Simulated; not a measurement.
**NiH2O2: parallel and opposed starts**

Wanted: the moments of NiH2O2 and the energy of each order that was tried.

Main program and level: unnamed code; PBE with U = 4.8 eV on Ni d; plane-wave spin-polarised DFT, collinear, default PAW files, self-consistent single point.

## (1) Set-up

It takes space group C2 (No. 5, monoclinic). The conventional cell has a = 5.460 Å, b = 3.153 Å, c = 4.663 Å, α = 90.00°, β = 90.58°, γ = 90.00°. Nearest to Ni lie 6 O at 2.08 to 2.09 Å. Nearest to H lie 1 O at 0.97 Å. O has 1 H at 0.97 Å and 3 Ni at 2.08 to 2.09 Å nearest. Farther neighbours and most contacts between anions are not listed.

## (2) Run 1 (ferro +)

The first start has every moment pointing the same way.

Contents of input.yaml:

```yaml
crystal:
  lattice:
    - [2.7300850678, -1.5766758793, 0.0]
    - [2.7300850678, 1.5766758793, 0.0]
    - [-0.0469734545, 0.0, 4.6627837201]
  atoms:
    - { symbol: Ni, position: [0.071086, 0.928914, 0.0], spin: 2.0 }
    - { symbol: H, position: [0.385614, 0.278966, 0.571461] }
    - { symbol: H, position: [0.721034, 0.614386, 0.428539] }
    - { symbol: O, position: [0.401757, 0.262912, 0.779703] }
    - { symbol: O, position: [0.737088, 0.598243, 0.220297] }
magnetization:
  spin_polarized: true
kpoints:
  mp_grid: { grid: [12, 12, 8] }
hamiltonian:
  xc: pbe
  hubbard:
    sites: [{ species: Ni, l: d, u_eff: 4.8 }]
    projectors: ortho-atomic
scf:
  occupations: { method: fermi_dirac, width: 0.1 }
checkpoint:
  write: ground.run
  compress: false
  write_wavefunctions: false
  write_every: 100000
```

Launch:

```console
$ dft run input.yaml --threads 4 --pin off --max-ram 8192MiB --backend cpu --events-out ev --progress --plain --runs-dir out
```

Numbers of over 12 decimals in the logs are rounded to 6 here.

Output:

```text
Engine: dft, aarch64-unknown-linux-gnu
Pseudopotentials: kind: paw
Pseudopotential: Ni, paw, valence charge 18, recommended cutoff 420 eV (normal), Ni.paw
Pseudopotential: H, paw, valence charge 1, recommended cutoff 420 eV (normal), H.paw
Pseudopotential: O, paw, valence charge 6, recommended cutoff 420 eV (normal), O.paw
Functional definition: PBE
  parameter kappa = 0.804
  parameter beta = 0.066725
  exchange = pbe_x(kappa = kappa, mu = beta*pi^2/3)
  correlation = pbe_c(beta = beta)
Crystal: 5 atoms, lattice volume = 40.142 Å³
Basis set: ecut = 420 eV, 777 PW (Γ)
Bands: 22, of which v1, the nominal top of the filled ones, is band 16 counted from 1 (15 counted from 0)
Symmetry: 2 space group operations
Space group: C2 (ITA 5), of the structure as read, at distance tolerance 3.4e-5 Å
Magnetic group: BNS 5.13 (UNI 20), of the structure as read, at distance tolerance 3.4e-5 Å
k-points: 320 of 1152 (time reversal used)
Non-local potential: Ni, projectors of the file, l = 0: 3, l = 1: 2, l = 2: 3, l = 3: 1
Non-local potential: H, projectors of the file, l = 0: 2, l = 1: 1
Non-local potential: O, projectors of the file, l = 0: 2, l = 1: 2, l = 2: 1
PAW form: soft (Blöchl's): semilocal exchange-correlation on the pseudo side does not see the compensation charge
PAW one-centre angular grid: Ni, 590 points (default); XC on 64 Gauss nodes
PAW one-centre angular grid: H, 110 points (default); XC on 64 Gauss nodes
PAW one-centre angular grid: O, 110 points (default); XC on 64 Gauss nodes
Initial density: superposition of atomic densities (chi_scale 0.1, normalization cell, long waves kept (reshape's long-wave potential 0.16 eV rms))
Starting moments: Σ|m| = 2 μB on 1 of 5 sites
Initial wavefunctions: pseudopotential atomic-orbital guess
Functional: x = pbe(κ = 0.804, μ = 0.219515), c = pbe(β = 0.066725)
SCF iter   1: F=—  HF=-7012.934358 eV  |F-HF|=—  |Δ(HF+E_count)|=         —  Δρ=3.51e-1 (↑9.42e-2 ↓3.51e-1)  dr2=6.31e1  dr2_m=6.68e0  M=0.313 μB ∫|m|=0.330 μB  β_m=0.30  ethr=3.10e-3  ⟨swp⟩=4.8  Hψ=58310  notcnv=0
preconditioner: auto → none  [metal: Δε(μ)=0.001 eV  Ē_g=16.648 eV  σ=0.100 eV  W_gap=0.00  n_scr=8 (ndim 8)  ℏωp=28.7 eV  f_vac=0.006  D(μ)=2.35/eV (n_scr^D=22)  sad-step TF]
SCF iter   2: F=—  HF=-7004.031008 eV  |F-HF|=—  |Δ(HF+E_count)|=    8.90e0  Δρ=6.11e-2 (↑5.59e-2 ↓6.11e-2)  dr2=3.76e0  dr2_m=4.48e-1  M=1.936 μB ∫|m|=1.940 μB  β_m=1.00  ethr=3.10e-3  ⟨swp⟩=3.4  Hψ=39923  notcnv=0  defer=640
SCF iter   3: F=—  HF=-7003.252674 eV  |F-HF|=—  |Δ(HF+E_count)|=   7.78e-1  Δρ=3.73e-2 (↑2.86e-2 ↓3.73e-2)  dr2=6.28e-1  dr2_m=6.49e-2  M=1.999 μB ∫|m|=2.033 μB  β_m=1.00  ethr=3.10e-3  ⟨swp⟩=2.8  Hψ=30779  notcnv=0  defer=640
SCF iter   4: F=—  HF=-7003.639750 eV  |F-HF|=—  |Δ(HF+E_count)|=   3.87e-1  Δρ=2.23e-2 (↑1.70e-2 ↓2.23e-2)  dr2=1.21e-1  dr2_m=2.54e-2  M=2.000 μB ∫|m|=2.040 μB  β_m=1.00  ethr=1.96e-3  ⟨swp⟩=2.4  Hψ=28295  notcnv=0  defer=635
SCF iter   5: F=—  HF=-7004.150280 eV  |F-HF|=—  |Δ(HF+E_count)|=   5.11e-1  Δρ=1.12e-2 (↑3.97e-3 ↓1.12e-2)  dr2=4.15e-2  dr2_m=1.17e-2  M=2.000 μB ∫|m|=2.037 μB  β_m=1.00  ethr=3.77e-4  ⟨swp⟩=2.2  Hψ=25955  notcnv=0  defer=635
SCF iter   6: F=—  HF=-7004.410624 eV  |F-HF|=—  |Δ(HF+E_count)|=   2.60e-1  Δρ=8.26e-3 (↑3.37e-3 ↓8.26e-3)  dr2=4.45e-2  dr2_m=2.83e-3  M=2.000 μB ∫|m|=2.033 μB  β_m=0.30  ethr=1.30e-4  ⟨swp⟩=2.6  Hψ=22590  notcnv=0  defer=635
Mixer restart at iter 6: flushing history
spin-set hold released at iteration 6 (site moments contracting): the magnetisation degrees of freedom join the quasi-Newton model from the next iteration; the mixer history was flushed
SCF iter   7: F=—  HF=-7004.558414 eV  |F-HF|=—  |Δ(HF+E_count)|=   1.48e-1  Δρ=4.43e-3 (↑2.58e-3 ↓4.43e-3)  dr2=6.43e-3  dr2_m=2.55e-3  M=2.000 μB ∫|m|=2.032 μB  β_m=0.61  ethr=1.30e-4  ⟨swp⟩=2.2  Hψ=22883  notcnv=0  defer=607
SCF iter   8: F=—  HF=-7004.759873 eV  |F-HF|=—  |Δ(HF+E_count)|=   2.01e-1  Δρ=1.51e-2 (↑5.94e-3 ↓1.51e-2)  dr2=1.28e-1  dr2_m=8.64e-3  M=2.000 μB ∫|m|=2.031 μB  β_m=0.46  ethr=2.01e-5  ⟨swp⟩=2.1  Hψ=28676  notcnv=0  defer=607
SCF iter   9: F=—  HF=-7004.733524 eV  |F-HF|=—  |Δ(HF+E_count)|=   2.63e-2  Δρ=2.67e-3 (↑2.04e-3 ↓2.67e-3)  dr2=2.61e-4  dr2_m=1.96e-3  M=2.000 μB ∫|m|=2.027 μB  β_m=0.73  ethr=2.01e-5  ⟨swp⟩=2.8  Hψ=28748  notcnv=0  defer=607
SCF iter  10: F=—  HF=-7004.734515 eV  |F-HF|=—  |Δ(HF+E_count)|=   9.91e-4  Δρ=8.09e-4 (↑5.68e-4 ↓8.09e-4)  dr2=5.01e-4  dr2_m=2.63e-5  M=2.000 μB ∫|m|=2.025 μB  β_m=0.62  ethr=8.16e-7  ⟨swp⟩=2.0  Hψ=28805  notcnv=0  defer=601
SCF iter  11: F=—  HF=-7004.734404 eV  |F-HF|=—  |Δ(HF+E_count)|=   1.10e-4  Δρ=3.90e-4 (↑3.90e-4 ↓1.58e-4)  dr2=9.14e-5  dr2_m=6.21e-6  M=2.000 μB ∫|m|=2.025 μB  β_m=0.52  ethr=8.16e-7  ⟨swp⟩=2.0  Hψ=21160  notcnv=0  defer=601
SCF iter  12: F=—  HF=-7004.734383 eV  |F-HF|=—  |Δ(HF+E_count)|=   2.09e-5  Δρ=1.84e-4 (↑1.84e-4 ↓4.52e-5)  dr2=1.47e-5  dr2_m=2.32e-6  M=2.000 μB ∫|m|=2.025 μB  β_m=0.76  ethr=2.86e-7  ⟨swp⟩=2.0  Hψ=18458  notcnv=0  defer=601
SCF iter  13: F=—  HF=-7004.734381 eV  |F-HF|=—  |Δ(HF+E_count)|=   2.80e-6  Δρ=4.41e-5 (↑4.41e-5 ↓1.05e-5)  dr2=8.30e-7  dr2_m=1.63e-7  M=2.000 μB ∫|m|=2.025 μB  β_m=0.79  ethr=4.59e-8  ⟨swp⟩=1.6  Hψ=17678  notcnv=0  defer=601
SCF iter  14: F=-7004.734381 eV  HF=-7004.734381 eV  |F-HF|=1.56e-8  |Δ(HF+E_count)|=   1.55e-7  Δρ=6.55e-6 (↑6.55e-6 ↓3.06e-6)  dr2=1.80e-8  dr2_m=3.01e-9  M=2.000 μB ∫|m|=2.025 μB  ethr=3.13e-10  ⟨swp⟩=1.4  Hψ=37698  notcnv=0
SCF 1 converged in 14 iterations: F = -7004.734381 eV  dr2 = 1.80e-8
  greatest PAW one-centre occupation: 1.002 electrons in one spin orbital (limit 2), on the Ni atom at site 0 (counted from 0), in its partial waves of l = 1
Symmetry: 1 space group operations
k-points: 580 of 1152 (time reversal used)
Initial density: read from a saved state, or passed on in memory by an earlier SCF of this step, an earlier step, the calling program or the single point that the run made first
Starting moments: Σ|m| = 2 μB on 1 of 5 sites; this step starts from the density that it was given
Initial wavefunctions: those read from a saved state, or passed on in memory by an earlier step or the calling program
iter 1 solved again at ethr=5.67e-11 eV; its pass at ethr=3.13e-6 eV (dr2=1.81e-8 eV) is discarded
SCF iter   1: F=—  HF=-7004.734381 eV  |F-HF|=—  |Δ(HF+E_count)|=         —  Δρ=6.58e-6 (↑6.58e-6 ↓3.07e-6)  dr2=1.81e-8  dr2_m=3.01e-9  M=2.000 μB ∫|m|=2.025 μB  ethr=5.67e-11  ⟨swp⟩=1.0  Hψ=136427  notcnv=0
preconditioner: auto → none  [insulator: Δε(μ)=2.888 eV  Ē_g=15.094 eV  σ=0.100 eV  W_gap=1.00  n_scr=8 (ndim 8)  ℏωp=28.7 eV  f_vac=0.063  D(μ)=0.00/eV (n_scr^D=0)  ε∞_Penn≈4.6]
an SCF along what the orbitals of the run's state read of its open shells (or to have them read: on a GPU, or by another smearing), with 1 of the crystal's symmetry operations given up (580 k-points in place of 320), reached no lower state that the run goes on to. This is no proof of a minimum
SCF converged after 14 iterations
Magnetization: 2.0000 μB (17.0000 up, 15.0000 down)
Absolute magnetization: 2.0226 μB (∫|ρ↑−ρ↓|, with the PAW one-centre terms)
Spin contamination: 0.0016 ħ² per cell (⟨S²⟩ above its minimum at these occupations)
Per-site moments (μB) at R_I (Å): [(1.704145, 0.859723), (0.00109256, 0.401099), (0.00109256, 0.401099), (0.049690, 0.401099), (0.049690, 0.401099)]
Free energy (F): -7004.734381 eV
Harris-Foulkes:  -7004.734381 eV  (|F-HF|=1.56e-8)
Internal energy: -7004.734380 eV  (E = F + TS)
E sigma→0 (E₀):  -7004.734380 eV
Entropy (-TS):   -0.000000 eV (-0.000 meV/atom)
Fermi energy:    7.726958 eV
--- Per-component energies (eV) ---
  E_band       = -534.334045
  E_kinetic    = 652.289064
  E_local      = -5847.667611  (includes V_loc(G=0)·N_el)
  E_nonlocal   = 741.524632
  E_hartree    = 2426.817811
  E_xc         = -246.583222
  E_vxc        = -315.801048  (∫ρ·V_xc dr)
  E_hubbard    = 0.666112  (on-site DFT+U / exact-exchange correction)
  E_vhub       = -18.546659  (the Hubbard potential's part of the band-sum identity)
  E_paw        = -1949.224231  (= ΣΔE_a)
  E_vpaw       = -599.776104  (= ΣTr[D̂ρ^β])
  E_aug_tail   = 0.003100  (compensation charges beyond the density's cutoff)
  E_ewald      = -2782.560036
  E_smearing   = -0.000000  (= −TS)
  E_closure    = -0.000000  (closes the sum)
  Σ components = -7004.734381   (vs F -7004.734381, Δ=0.00e0)
Occupation matrices written to <dir>
```

Wall time 33 s (4 threads of Arm Neoverse V1, shared host); peak memory 1.9 GiB.

Site moment by atom:

| atom | site moment (μB) |
| --- | --- |
| Ni1 | 1.70 |
| H2 | 0.00 |
| H3 | 0.00 |
| O4 | 0.05 |
| O5 | 0.05 |

The run ends ferromagnetic, with moments up to 1.70 μB.

## (3) Order 2, typed as antiferro q=(0,1/2,0) +−

Wavevectors q are in fractions of the reciprocal vectors of the first cell as typed.

Opposed moments come next; the k mesh has the same density, so that energies compare.

To compare like with like, the orbital state of the lowest run so far is carried over.

This order needs a doubled cell of 10 atoms.

Contents of input.yaml:

```yaml
crystal:
  lattice:
    - [2.7300850678, -1.5766758793, 0.0]
    - [5.4601701356, 3.1533517586, 0.0]
    - [-0.0469734545, 0.0, 4.6627837201]
  atoms:
    - { symbol: Ni, position: [0.071086, 0.464457, 0.0], spin: 2.0 }
    - { symbol: Ni, position: [0.071086, 0.964457, 0.0], spin: -2.0 }
    - { symbol: H, position: [0.385614, 0.139483, 0.571461] }
    - { symbol: H, position: [0.385614, 0.639483, 0.571461] }
    - { symbol: H, position: [0.721034, 0.307193, 0.428539] }
    - { symbol: H, position: [0.721034, 0.807193, 0.428539] }
    - { symbol: O, position: [0.401757, 0.131456, 0.779703] }
    - { symbol: O, position: [0.401757, 0.631456, 0.779703] }
    - { symbol: O, position: [0.737088, 0.2991215, 0.220297] }
    - { symbol: O, position: [0.737088, 0.7991215, 0.220297] }
magnetization:
  spin_polarized: true
kpoints:
  mp_grid: { grid: [12, 6, 8] }
hamiltonian:
  xc: pbe
  hubbard:
    occupation_matrices:
      a0_more:
        matrix:
          - [0.9977, 0.0, 0.0, 0.0, 0.0]
          - [0.0, 0.9978, 0.0, -0.0003, 0.0]
          - [0.0, 0.0, 0.9978, 0.0, 0.0004]
          - [0.0, -0.0003, 0.0, 0.9974, 0.0]
          - [0.0, 0.0, 0.0004, 0.0, 0.9974]
      a0_less:
        matrix:
          - [0.9959, 0.0003, 0.0, 0.0002, 0.0]
          - [0.0003, 0.459, 0.0, -0.4073, 0.0]
          - [0.0, 0.0, 0.4571, 0.0, 0.4054]
          - [0.0002, -0.4073, 0.0, 0.6886, 0.0]
          - [0.0, 0.0, 0.4054, 0.0, 0.6925]
    sites:
      - { site: 0, l: d, u_eff: 4.8, starting_ns: [{ spin: up, occupation_matrix: a0_more }, { spin: down, occupation_matrix: a0_less }] }
      - { site: 1, l: d, u_eff: 4.8, starting_ns: [{ spin: up, occupation_matrix: a0_less }, { spin: down, occupation_matrix: a0_more }] }
    projectors: ortho-atomic
scf:
  occupations: { method: fermi_dirac, width: 0.1 }
  lower_state_search: "off"
checkpoint:
  write: ground.run
  compress: false
  write_wavefunctions: false
  write_every: 100000
```

Output:

```text
[...]
Crystal: 10 atoms, lattice volume = 80.283 Å³
Basis set: ecut = 420 eV, 1561 PW (Γ)
Bands: 44, of which v1, the nominal top of the filled ones, is band 32 counted from 1 (31 counted from 0)
Symmetry: 1 space group operations
[...]
k-points: 292 of 576 (time reversal used)
[...]
Starting moments: Σ|m| = 4 μB on 2 of 10 sites
Starting magnetic order: antiferromagnet; a translation exchanges its spin sublattices: spin-degenerate at every k-point
[...]
the translation (0, 0.5, 0) carries every atom to within crystal.symmetry.tolerance of an atom of its element with the starting moment reversed, but both spin channels are solved: the dense FFT box has an odd point count along it
SCF iter   1: F=—  HF=-14023.449834 eV  |F-HF|=—  |Δ(HF+E_count)|=         —  Δρ=2.36e-1 (↑2.36e-1 ↓2.36e-1)  dr2=1.10e2  dr2_m=1.04e1  M=-0.000 μB ∫|m|=1.047 μB  β_m=0.30  ethr=3.10e-3  ⟨swp⟩=5.0  Hψ=92251  notcnv=0  defer=153
[...]
spin=Collinear: Kerker preconditioning applied to the charge; magnetization (m = ρ↑ − ρ↓) channel mixes plain (no charge-response kernel on spin).
SCF iter   2: F=—  HF=-14010.837823 eV  |F-HF|=—  |Δ(HF+E_count)|=    1.26e1  Δρ=7.13e-2 (↑7.13e-2 ↓7.13e-2)  dr2=7.23e0  dr2_m=1.44e0  M=0.000 μB ∫|m|=3.717 μB  β_m=1.00  ethr=3.10e-3  ⟨swp⟩=3.8  Hψ=69362  notcnv=0  defer=2330
[...]
spin=Collinear: Resta preconditioning applied to the charge; magnetization (m = ρ↑ − ρ↓) channel mixes plain (no charge-response kernel on spin).
SCF iter   3: F=—  HF=-14008.868580 eV  |F-HF|=—  |Δ(HF+E_count)|=    1.97e0  Δρ=3.32e-2 (↑3.32e-2 ↓3.32e-2)  dr2=3.17e0  dr2_m=2.81e-3  M=-0.000 μB ∫|m|=3.733 μB  β_m=0.30  ethr=3.10e-3  ⟨swp⟩=3.0  Hψ=55176  notcnv=0  defer=2306
[...]
SCF iter  14: F=-14009.470303 eV  HF=-14009.470303 eV  |F-HF|=4.31e-8  |Δ(HF+E_count)|=   1.61e-6  Δρ=4.01e-6 (↑4.01e-6 ↓3.98e-6)  dr2=2.94e-8  dr2_m=3.24e-9  M=0.000 μB ∫|m|=3.845 μB  ethr=1.56e-10  ⟨swp⟩=2.0  Hψ=79046  notcnv=0
SCF 1 converged in 14 iterations: F = -14009.470303 eV  dr2 = 2.94e-8
[...]
SCF converged after 14 iterations
Magnetization: 0.0000 μB (32.0000 up, 32.0000 down)
Absolute magnetization: 3.8485 μB (∫|ρ↑−ρ↓|, with the PAW one-centre terms)
[...]
Per-site moments (μB) at R_I (Å): [(1.701797, 0.859723), (-1.701796, 0.859723), (-0.000515358, 0.401099), (0.000515358, 0.401099), (6.334527113419313e-6, 0.401099), (-6.331415358382945e-6, 0.401099), (-0.014502, 0.401099), (0.014502, 0.401099), (0.016200, 0.401099), (-0.016200, 0.401099)]
Free energy (F): -14009.470303 eV
[...]
Internal energy: -14009.470303 eV  (E = F + TS)
E sigma→0 (E₀):  -14009.470303 eV
Entropy (-TS):   -0.000000 eV (-0.000 meV/atom)
Fermi energy:    7.729382 eV
[...]
--- Specified on-site occupations, and those of the state reported ---
  electrons in the specified blocks: 16.5624 specified, 16.5665 found
  site 0 (l=d) ↓: largest change of an orbital's occupation 0.0020; electrons 3.2931 specified, 3.2942 found; spectral distance 0.0009
  site 1 (l=d) ↑: largest change of an orbital's occupation 0.0020; electrons 3.2931 specified, 3.2942 found; spectral distance 0.0009
[...]
Occupation matrices written to <dir>
```

It took 76 s on 4 threads; peak memory 1.8 GiB.

Site moment by atom:

| atom | site moment (μB) |
| --- | --- |
| Ni1 | 1.70 |
| Ni2 | -1.70 |
| H3 | 0.00 |
| H4 | 0.00 |
| H5 | 0.00 |
| H6 | 0.00 |
| O7 | -0.01 |
| O8 | 0.01 |
| O9 | 0.02 |
| O10 | -0.02 |

The run ends antiferromagnetic, with moments up to 1.70 μB, 0.154 meV an atom below the first run in free energy.

## (4) Start 3: antiferro q=(1/2,1/2,0) +−

The density is converged from the given moments; the state reached depends on that start.

To compare like with like, the orbital state of the lowest run so far is carried over.

This order needs a doubled cell of 10 atoms.

This run holds the same structure in another cell (a 3.153 → 6.305 Å, b 6.305 → 5.460 Å, γ 60.0 → 30.0°).

Contents of input.yaml:

```yaml
crystal:
  lattice:
    - [5.4601701356, -3.1533517586, 0.0]
    - [5.4601701356, 0.0, 0.0]
    - [-0.0469734545, 0.0, 4.6627837201]
  atoms:
    - { symbol: Ni, position: [0.571086, 0.928914, 0.0], spin: 2.0 }
    - { symbol: Ni, position: [0.071086, 0.928914, 0.0], spin: -2.0 }
    - { symbol: H, position: [0.053324, 0.278966, 0.571461] }
    - { symbol: H, position: [0.553324, 0.278966, 0.571461] }
    - { symbol: H, position: [0.053324, 0.614386, 0.428539] }
    - { symbol: H, position: [0.553324, 0.614386, 0.428539] }
    - { symbol: O, position: [0.0694225, 0.262912, 0.779703] }
    - { symbol: O, position: [0.5694225, 0.262912, 0.779703] }
    - { symbol: O, position: [0.0694225, 0.598243, 0.220297] }
    - { symbol: O, position: [0.5694225, 0.598243, 0.220297] }
magnetization:
  spin_polarized: true
kpoints:
  mp_grid: { grid: [6, 12, 8] }
hamiltonian:
  xc: pbe
  hubbard:
    occupation_matrices:
      a0_more:
        matrix:
          - [0.9977, 0.0, 0.0, 0.0, 0.0]
          - [0.0, 0.9977, 0.0, -0.0004, 0.0]
          - [0.0, 0.0, 0.9977, 0.0, 0.0005]
          - [0.0, -0.0004, 0.0, 0.9973, 0.0]
          - [0.0, 0.0, 0.0005, 0.0, 0.9972]
      a0_less:
        matrix:
          - [0.9959, 0.0001, -0.0003, 0.0001, 0.0002]
          - [0.0001, 0.4592, 0.001, -0.4075, -0.0001]
          - [-0.0003, 0.001, 0.4585, 0.0001, 0.4054]
          - [0.0001, -0.4075, 0.0001, 0.6886, 0.0005]
          - [0.0002, -0.0001, 0.4054, 0.0005, 0.692]
    sites:
      - { site: 0, l: d, u_eff: 4.8, starting_ns: [{ spin: up, occupation_matrix: a0_more }, { spin: down, occupation_matrix: a0_less }] }
      - { site: 1, l: d, u_eff: 4.8, starting_ns: [{ spin: up, occupation_matrix: a0_less }, { spin: down, occupation_matrix: a0_more }] }
    projectors: ortho-atomic
scf:
  occupations: { method: fermi_dirac, width: 0.1 }
  lower_state_search: "off"
checkpoint:
  write: ground.run
  compress: false
  write_wavefunctions: false
  write_every: 100000
```

Output:

```text
[...]
Free energy (F): -14009.470312 eV
[...]
Internal energy: -14009.470312 eV  (E = F + TS)
E sigma→0 (E₀):  -14009.470312 eV
Entropy (-TS):   -0.000000 eV (-0.000 meV/atom)
Fermi energy:    7.731645 eV
[...]
--- Specified on-site occupations, and those of the state reported ---
  electrons in the specified blocks: 16.5636 specified, 16.5665 found
[...]
Occupation matrices written to <dir>
[key lines of the parts left out:]
SCF converged after 14 iterations
Magnetization: -0.0000 μB (32.0000 up, 32.0000 down)
```

Wall time 77 s (4 threads); peak memory 1.8 GiB; 5.1 min of CPU time.

Site moment by atom:

| atom | site moment (μB) |
| --- | --- |
| Ni1 | 1.70 |
| Ni2 | -1.70 |
| H3 | 0.00 |
| H4 | 0.00 |
| H5 | 0.00 |
| H6 | 0.00 |
| O7 | 0.02 |
| O8 | -0.02 |
| O9 | 0.02 |
| O10 | -0.02 |

The run ends antiferromagnetic, with moments up to 1.70 μB, 0.155 meV an atom below the first run in free energy.

[end of part 1 of 3]

[Logs and program files are shortened in this print: banners, set-up blocks, solver, clock and traceback lines can be left out without a mark of their own.]

[Logs are printed without paths, hosts, clocks, repeated set-up lines and the standing remarks that a program may print on its own settings, such as how far it seeks lower states.]

[Hosts, paths, dates, database ids (printed as entryN), source tags and the programs' standing remarks are cut or masked in the printed files.]

[Where a cell is said to come from a database of computed structures, the database is the Materials Project.]
